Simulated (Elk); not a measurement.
An input for Elk 11.2.3 (patched build) (TlBr (Fm-3m)):

```
tasks
  185
  186
  187

xctype
  3

rgkmax
  8.5

gmaxvr
  18.0

lmaxapw
  10

lmaxo
  8

nxlo
  2

lorbcnd
  .true.

autolinengy
  .true.

tshift
  .false.

ngridk
  4 4 4

vkloff
  0.05 0.15 0.25

nempty
  10

swidth
  0.00551

scissor
  0.00000

gmaxrf
  2.5

wplot
  184 100 0
  0.0 0.3397

optcomp
  1 1
  2 2
  3 3

nvbse
  3

ncbse
  3

hxbse
  .false.

sppath
  './'

avec
  0.0000000000 6.3155436301 6.3155436301
  6.3155436301 -0.0000000000 6.3155436301
  6.3155436301 6.3155436301 0.0000000000

atoms
  2
  'Tl.in'
  1
  0.0000000000 0.0000000000 0.0000000000
  'Br.in'
  1
  0.5000000000 0.5000000000 0.5000000000
```

```sh
OMP_NUM_THREADS=4 elk > log
```

**Question.** How long will it take on 4 threads of Arm Neoverse V1, shared host, and how much memory?

It took 52 s; on shared hardware allow 26 s to 1.7 min. Peak host memory was 0.2 GiB.

The matrix is small, so building the kernel's matrix elements and any screening outweighs its diagonalisation.

[Paths, hosts, dates, memory and timing lines, banners, echoed tables and standing remarks are left out of the program output.]

[Logs are printed without paths, hosts, clocks, repeated set-up lines and the standing remarks that a program may print on its own settings, such as how far it seeks lower states.]

[Runs of the session that timed out or met a known fault of the program may be left out.]

[Hosts, paths, dates, database ids (printed as entryN), source tags and the programs' standing remarks are cut or masked in the printed files.]
